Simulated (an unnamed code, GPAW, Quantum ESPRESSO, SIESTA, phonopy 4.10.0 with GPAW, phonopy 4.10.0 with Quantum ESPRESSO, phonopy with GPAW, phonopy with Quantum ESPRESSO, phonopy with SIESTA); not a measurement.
**WS2 (Tungstenite): zone-centre modes from displaced atoms**

Aim: the zone-centre modes of WS2 (Tungstenite) from the forces on displaced atoms, in more than one program.

Calculated with Quantum ESPRESSO 7.5; DFT LDA, plane waves, GBRV ultrasoft pseudopotentials (first level).

Most raw output is cut from this account.

### Step 1. The structure

It takes space group P6_3/mmc (No. 194, hexagonal). The conventional cell has a = 3.153 Å, b = 3.153 Å, c = 12.323 Å, α = 90.00°, β = 90.00°, γ = 120.00°. Nearest to W lie 6 S at 2.40 Å. Nearest to S lie 3 W at 2.40 Å. Farther neighbours and most contacts between anions are not listed.

### Step 2. A probe with smearing

A cheap run with smearing and empty bands tells whether the crystal has a gap, which sets the smearing width and the k meshes later on.

This step: DFT LDA, scalar-relativistic, plane waves, PAW; PAW set soft_1 (unnamed code).

File input.yaml:

```yaml
crystal:
  lattice:
    - [3.1532, 0.0, 0.0]
    - [-1.5766, 2.7307513032, 0.0]
    - [0.0, 0.0, 12.323]
  atoms:
    - { symbol: W, position: [0.3333333333, 0.6666666667, 0.25] }
    - { symbol: W, position: [0.6666666667, 0.3333333333, 0.75] }
    - { symbol: S, position: [0.3333333333, 0.6666666667, 0.6225] }
    - { symbol: S, position: [0.6666666667, 0.3333333333, 0.1225] }
    - { symbol: S, position: [0.3333333333, 0.6666666667, 0.8775] }
    - { symbol: S, position: [0.6666666667, 0.3333333333, 0.3775] }
kpoints:
  mp_grid: { grid: [6, 6, 2] }
hamiltonian:
  xc: lda
  pseudopotentials: { kind: paw, paw: { folder: soft_1 }, xc_functional: pbe }
scf:
  occupations: { method: gaussian, width: 0.1 }
output:
  forces: true
  stress: true
  eigenvalues: true
```

Launch:

```sh
$ dft run input.yaml --threads 4 --pin off --max-ram 9216MiB --backend cpu --events-out ev --progress --plain --runs-dir out
```

Run time: 3.9 s. Hardware: 4 threads of Arm Neoverse V1, shared host; peak memory 0.37 GiB; 8.1 s of CPU time.

Worked out from the results:

| Quantity | Value |
| --- | --- |
| pressure | -3.880 GPa |
| gap on the k-mesh | 0.9032 eV |
| volume per atom | 17.68 Å³ |

A gap of 0.90 eV opens on this mesh, so the crystal is taken as an insulator; the start stands at -3.9 GPa.

### Step 3. The level's own cell, Quantum ESPRESSO LDA

A level has its own equilibrium cell, which is sought here; levels that aren't relaxed below take the first one's cell. Plane waves with GBRV ultrasoft potentials: the basis doesn't move with the atoms and converges with the cutoff.

This step: DFT LDA, plane waves, GBRV ultrasoft pseudopotentials (Quantum ESPRESSO 7.5).

File relax.py:

```python
import os
import numpy as np
from ase.io import read, write
from ase.calculators.espresso import Espresso, EspressoProfile
from ase.constraints import FixSymmetry
from ase.optimize import BFGS
from ase.filters import FrechetCellFilter

def calculator(label):
    return Espresso(profile=EspressoProfile(command='mpirun -n 4 pw.x -nk 4', pseudo_dir=os.path.abspath('pseudo')), directory=label,
                    pseudopotentials={'W': 'W.upf', 'S': 'S.upf'}, kpts=(9, 9, 2),
                    input_data=dict(ecutwfc=54.0, ecutrho=324.0, occupations='smearing', smearing='gaussian', degauss=0.002, conv_thr=1e-10,
                                    mixing_beta=0.7, electron_maxstep=200, tprnfor=True, tstress=True, disk_io='none'))

atoms = read('POSCAR')
atoms.set_constraint(FixSymmetry(atoms, symprec=1e-3))
atoms.calc = calculator('relax')
opt = BFGS(FrechetCellFilter(atoms), trajectory='relax.traj')
if not opt.run(fmax=0.002, steps=80):
    raise RuntimeError('relaxation not converged')
print('cell', atoms.cell.cellpar().round(4), 'volume per atom', round(atoms.get_volume() / len(atoms), 4))
```

File POSCAR:

```
W  S 
 1.0000000000000000
     3.1532000000000000    0.0000000000000000    0.0000000000000000
    -1.5766000000000000    2.7307513031999999    0.0000000000000000
     0.0000000000000000    0.0000000000000000   12.3230000000000004
 W   S  
   2   4
Direct
  0.3333333333000000  0.6666666667000000  0.2500000000000000
  0.6666666667000000  0.3333333333000000  0.7500000000000000
  0.3333333333000000  0.6666666667000000  0.6225000000000001
  0.6666666667000000  0.3333333333000000  0.1225000000000000
  0.3333333333000000  0.6666666667000000  0.8774999999999998
  0.6666666667000000  0.3333333333000000  0.3775000000000000
```

Launch:

```sh
$ python relax.py
```

The steps of the relaxation:

```
step  energy less that of the first step (eV)  largest force (eV/Å)  volume (Å³)
   1                                   0.0000                0.3082       106.11
   2                                  -0.0100                0.1696       105.81
   3                                  -0.0183                0.0934       105.14
   4                                  -0.0193                0.0980       105.01
   5                                  -0.0243                0.0409       103.97
   6                                  -0.0244                0.0154       103.94
   7                                  -0.0245                0.0017       103.93
   8                                  -0.0246                0.0170       103.88
   9                                  -0.0249                0.0423       103.73
  10                                  -0.0254                0.0638       103.41
  11                                  -0.0258                0.0563       103.03
  12                                  -0.0260                0.0237       102.84
  13                                  -0.0261                0.0027       102.85
  14                                  -0.0261                0.0001       102.87
```

```
conventional cell, symmetrised  before   after  change
                         a (Å)   3.153   3.128  -0.8 %
                         b (Å)   3.153   3.128  -0.8 %
                         c (Å)  12.323  12.139  -1.5 %
              volume (Å³/atom)   17.68   17.14  -3.1 %
```

The atoms that moved most (Å, as changes of fractional coordinates times the final cell):

```
atom     dx     dy      dz  length
  S3  0.000  0.000  -0.016   0.016
  S5  0.000  0.000   0.016   0.016
  S4  0.000  0.000  -0.016   0.016
  S6  0.000  0.000   0.016   0.016
```

The relaxed structure:

```
CELL_PARAMETERS angstrom
3.12813 0.00000 0.00000
-1.56407 2.70904 0.00000
0.00000 0.00000 12.13862
ATOMIC_POSITIONS crystal
W 0.33333 0.66667 0.25000
W 0.66667 0.33333 0.75000
S 0.33333 0.66667 0.62116
S 0.66667 0.33333 0.12116
S 0.33333 0.66667 0.87884
S 0.66667 0.33333 0.37884
```

Numbers from this step:

```
volume per atom : 17.14 Å³
```

The cutoff is raised for this step, since the stress converges more slowly than the forces and a low one would shrink the cell.

### Step 4. Displaced cells, Quantum ESPRESSO LDA (own cell)

At the zone centre all cells move alike, so single atoms of the unit cell are moved, by 0.02 Å along the few directions that symmetry leaves unlike.

File forces.py:

```python
import os
import numpy as np
from ase.io import read, write
from ase.calculators.espresso import Espresso, EspressoProfile
from glob import glob

def calculator(label):
    return Espresso(profile=EspressoProfile(command='mpirun -n 4 pw.x -nk 4', pseudo_dir=os.path.abspath('pseudo')), directory=label,
                    pseudopotentials={'W': 'W.upf', 'S': 'S.upf'}, kpts=(9, 9, 2),
                    input_data=dict(ecutwfc=40.0, ecutrho=240.0, occupations='smearing', smearing='gaussian', degauss=0.002, conv_thr=1e-10,
                                    mixing_beta=0.7, electron_maxstep=200, tprnfor=True, tstress=False, disk_io='none'))

forces = []
for name in sorted(glob('POSCAR-*')):
    atoms = read(name, format='vasp')
    atoms.calc = calculator(name.replace('POSCAR', 'disp'))
    forces.append(atoms.get_forces())
    print(name, 'energy', round(atoms.get_potential_energy(), 6), 'eV  largest force', round(float(abs(forces[-1]).max()), 5), 'eV/A', flush=True)
np.save('forces.npy', np.array(forces))
```

File POSCAR:

```
W  S 
 1.0000000000000000
     3.1281349558516216    0.0000000000000000    0.0000000000000000
    -1.5640674779258112    2.7090443382336176    0.0000000000000000
     0.0000000000000000    0.0000000000000000   12.1386189999999967
 W   S  
   2   4
Direct
  0.3333333333333332  0.6666666666666665  0.2500000000000000
  0.6666666666666665  0.3333333333333333  0.7499999999999999
  0.3333333333333332  0.6666666666666665  0.6211588000000000
  0.6666666666666665  0.3333333333333333  0.1211588000000000
  0.3333333333333332  0.6666666666666665  0.8788412000000000
  0.6666666666666665  0.3333333333333333  0.3788411999999999
```

File displace.py:

```python
import phonopy
from phonopy.interface.calculator import read_crystal_structure, write_supercells_with_displacements

cell, info = read_crystal_structure('POSCAR', interface_mode='vasp')
ph = phonopy.Phonopy(cell, supercell_matrix=[1, 1, 1], primitive_matrix='P')
ph.generate_displacements(distance=0.02)
write_supercells_with_displacements('vasp', ph.supercell, ph.supercells_with_displacements)
ph.save('phonopy_disp.yaml')
print(len(ph.supercells_with_displacements), 'displaced supercells of', len(ph.supercell), 'atoms')
```

Launch:

```sh
$ python displace.py
$ python forces.py
```

The largest force components lie between 0.36 and 0.65 eV/Å. The forces are taken at 40 Ry, well under the cutoff of the relaxation, so they carry a larger basis error.

### Step 5. From forces to phonons, Quantum ESPRESSO LDA (own cell)

Forces over shifts give the constants, symmetry fills in the rest, and the drift of the forces is removed so that the acoustic modes vanish at Γ.

File phonons.py:

```python
import numpy as np
import phonopy

ph = phonopy.load('phonopy_disp.yaml', produce_fc=False, is_nac=False)
f = np.load('forces.npy')
ph.forces = f - f.mean(axis=1, keepdims=True)
ph.produce_force_constants()
ph.symmetrize_force_constants()
ph.run_qpoints([[0, 0, 0]])
print('THz', np.round(ph.qpoints.frequencies[0], 3))
ph.set_irreps([0, 0, 0], degeneracy_tolerance=0.05)
ph.show_irreps()
```

Launch:

```sh
$ python phonons.py
```

Worked out from the results:

- highest optical zone-centre mode (no LO-TO term): 441.8 cm⁻¹
- lowest optical zone-centre mode: 28.67 cm⁻¹

No LO-TO term; unit eigenvectors of the mass-weighted matrix. The modes at Γ (shares of kinetic energy by element, %):

```
mode  frequency (cm⁻¹)  W %  S %
   1               0.0   74   26
   2               0.0   74   26
   3               0.0   74   26
   4              28.7   74   26
   5              28.7   74   26
   6              44.9   75   25
   7             297.6    0  100
   8             297.6    0  100
   9             300.1    0  100
  10             300.1    0  100
  11             358.2   26   74
  12             358.2   26   74
  13             358.2   26   74
  14             358.2   26   74
  15             419.0    0  100
  16             423.1    0  100
  17             438.0   26   74
  18             441.8   25   75
```

Displacements in mode 5 (28.7 cm⁻¹), the largest set to 1:
```
W1   1.00 -0.48  0.00
W2  -1.00  0.48  0.00
S3  -0.99  0.47  0.00
S4   0.99 -0.47  0.00
S5  -0.99  0.47  0.00
S6   0.99 -0.47  0.00
```

Displacements in mode 16 (423.1 cm⁻¹), the largest set to 1:
```
W1   0.00  0.00  0.00
W2   0.00  0.00  0.00
S3   0.00  0.00  1.00
S4   0.00  0.00  1.00
S5   0.00  0.00 -1.00
S6   0.00  0.00 -1.00
```

The lowest optical mode at Γ lies at 29 cm⁻¹.

### Step 6. The level's own cell, GPAW LDA

A level has its own equilibrium cell, which is sought here; levels that aren't relaxed below take the first one's cell. Plane waves don't move with the atoms and converge with the cutoff; the PAW setups add fixed atomic parts.

This step: DFT LDA, scalar-relativistic, plane waves, GPAW PAW setups (GPAW 26.7.0).

File relax.py:

```python
import os
import numpy as np
from ase.io import read, write
from gpaw import GPAW, PW, FermiDirac
from ase.constraints import FixSymmetry
from ase.optimize import BFGS
from ase.filters import FrechetCellFilter

def calculator(label):
    return GPAW(mode=PW(650), xc='LDA', kpts={'size': (9, 9, 2), 'gamma': True}, occupations=FermiDirac(0.01),
                convergence={'forces': 1e-4, 'density': 1e-7}, maxiter=200, txt=label + '.txt')

atoms = read('POSCAR')
atoms.set_constraint(FixSymmetry(atoms, symprec=1e-3))
atoms.calc = calculator('relax')
opt = BFGS(FrechetCellFilter(atoms), trajectory='relax.traj')
if not opt.run(fmax=0.002, steps=80):
    raise RuntimeError('relaxation not converged')
print('cell', atoms.cell.cellpar().round(4), 'volume per atom', round(atoms.get_volume() / len(atoms), 4))
```

POSCAR is that of step 4.

Launch:

```sh
$ mpirun -n 4 gpaw python relax.py
```

Relaxation path:

```
step  energy less that of the first step (eV)  largest force (eV/Å)  volume (Å³)
   1                                   0.0000                0.1078       102.87
   2                                  -0.0008                0.0631       102.80
   3                                  -0.0012                0.0065       102.68
   4                                  -0.0013                0.0067       102.67
   5                                  -0.0013                0.0001       102.56
   6                                  -0.0013                0.0006       102.56
   7                                  -0.0013                0.0016       102.57
```

```
conventional cell, symmetrised  before   after  change
                         a (Å)   3.128   3.124  -0.1 %
                         b (Å)   3.128   3.124  -0.1 %
                         c (Å)  12.139  12.134  -0.0 %
              volume (Å³/atom)   17.14   17.09  -0.3 %
```

Final coordinates:

```
W S
1.0
     3.12416    0.00000    0.00000
    -1.56208    2.70560    0.00000
     0.00000    0.00000   12.13406
W S
2 4
Direct
  0.33333 0.66667 0.25000
  0.66667 0.33333 0.75000
  0.33333 0.66667 0.62141
  0.66667 0.33333 0.12141
  0.33333 0.66667 0.87859
  0.66667 0.33333 0.37859
```

Numbers from this step:

| Property | Result |
| --- | --- |
| volume per atom | 17.09 Å³ |

Its volume is 0.3 % below that of the first level. The cutoff is raised for this step, since the stress converges more slowly than the forces and a low one would shrink the cell.

### Step 7. Displaced cells, GPAW LDA (own cell)

File forces.py:

```python
import os
import numpy as np
from ase.io import read, write
from gpaw import GPAW, PW, FermiDirac
from glob import glob
from ase.parallel import parprint, world

def calculator(label):
    return GPAW(mode=PW(600), xc='LDA', kpts={'size': (9, 9, 2), 'gamma': True}, occupations=FermiDirac(0.01),
                convergence={'forces': 1e-4, 'density': 1e-7}, maxiter=200, txt=label + '.txt')

forces = []
for name in sorted(glob('POSCAR-*')):
    atoms = read(name, format='vasp')
    atoms.calc = calculator(name.replace('POSCAR', 'disp'))
    forces.append(atoms.get_forces())
    parprint(name, 'energy', round(atoms.get_potential_energy(), 6), 'eV  largest force', round(float(abs(forces[-1]).max()), 5), 'eV/A', flush=True)
if world.rank == 0:
    np.save('forces.npy', np.array(forces))
```

File POSCAR:

```
W  S 
 1.0000000000000000
     3.1241560722940482    0.0000000000000000    0.0000000000000000
    -1.5620780111470238    2.7055985384278154    0.0000000000000000
     0.0000000000000000    0.0000000000000000   12.1340632000000035
 W   S  
   2   4
Direct
  0.3333333333333334  0.6666666666666666  0.2500000000000000
  0.6666666666666667  0.3333333333333333  0.7500000000000001
  0.3333333333333334  0.6666666666666666  0.6214129000000000
  0.6666666666666667  0.3333333333333333  0.1214129000000001
  0.3333333333333334  0.6666666666666666  0.8785871000000000
  0.6666666666666667  0.3333333333333333  0.3785871000000000
```

displace.py is that of step 4.

Launch:

```sh
$ python displace.py
$ mpirun -n 4 gpaw python forces.py
```

Numbers from this step:

```
net force left over, by displaced cell : 0, 1.00e-5, 1.00e-5 eV/Å
```

The largest force components lie between 0.36 and 0.65 eV/Å.

### Step 8. Force constants by phonopy, GPAW LDA (own cell)

phonons.py is that of step 5.

Launch:

```sh
$ python phonons.py
```

Worked out from the results:

| Quantity | Value |
| --- | --- |
| highest optical zone-centre mode (no LO-TO term) | 441.3 cm⁻¹ |
| lowest optical zone-centre mode | 28.53 cm⁻¹ |

No LO-TO term; unit eigenvectors of the mass-weighted matrix. The modes at Γ (shares of kinetic energy by element, %):

```
mode  frequency (cm⁻¹)  W %  S %
   1               0.0   74   26
   2               0.0   74   26
   3               0.0   74   26
   4              28.5   74   26
   5              28.5   74   26
   6              44.6   75   25
   7             296.9    0  100
   8             296.9    0  100
   9             299.4    0  100
  10             299.4    0  100
  11             357.9   26   74
  12             357.9   26   74
  13             357.9   25   75
  14             357.9   25   75
  15             419.4    0  100
  16             423.5    0  100
  17             437.4   26   74
  18             441.3   25   75
```

The highest optical mode goes from 441.8 cm⁻¹ in the first level to 441.3 cm⁻¹, in a cell 0.3 % smaller.

### Step 9. The two compared: Quantum ESPRESSO LDA GBRV ultrasoft 40 (own cell) and GPAW LDA 600 (own cell)

Modes are matched by rank at each shared wavevector, so modes of unlike symmetry can be paired where their order differs.

Worked out from the results:

- root-mean-square difference: 0.46 cm⁻¹
- largest difference: 0.64 cm⁻¹

The 12 of 15 modes that differ most. Frequencies side by side:

```
q (reciprocal lattice)  mode  Quantum ESPRESSO LDA GBRV ultrasoft 40 (own cell) (cm⁻¹)  GPAW LDA 600 (own cell) (cm⁻¹)
                 0 0 0     6                                                     44.94                           44.59
                 0 0 0     7                                                     297.6                           296.9
                 0 0 0     8                                                     297.6                           296.9
                 0 0 0     9                                                     300.1                           299.4
                 0 0 0    10                                                     300.1                           299.4
                 0 0 0    11                                                     358.2                           357.9
                 0 0 0    13                                                     358.2                           357.9
                 0 0 0    14                                                     358.2                           357.9
                 0 0 0    15                                                       419                           419.4
                 0 0 0    16                                                     423.1                           423.5
                 0 0 0    17                                                       438                           437.4
                 0 0 0    18                                                     441.8                           441.3
```

The largest difference on the solved modes is 0.64 cm⁻¹, 0.14 % of the first level's highest frequency.

[end of part 1 of 2]

[Host names and launcher messages were left out of these logs when they were recorded.]

[Logs are printed without paths, hosts, clocks, repeated set-up lines and the standing remarks that a program may print on its own settings, such as how far it seeks lower states.]

[Hosts, paths, dates, database ids (printed as entryN), source tags and the programs' standing remarks are cut or masked in the printed files.]
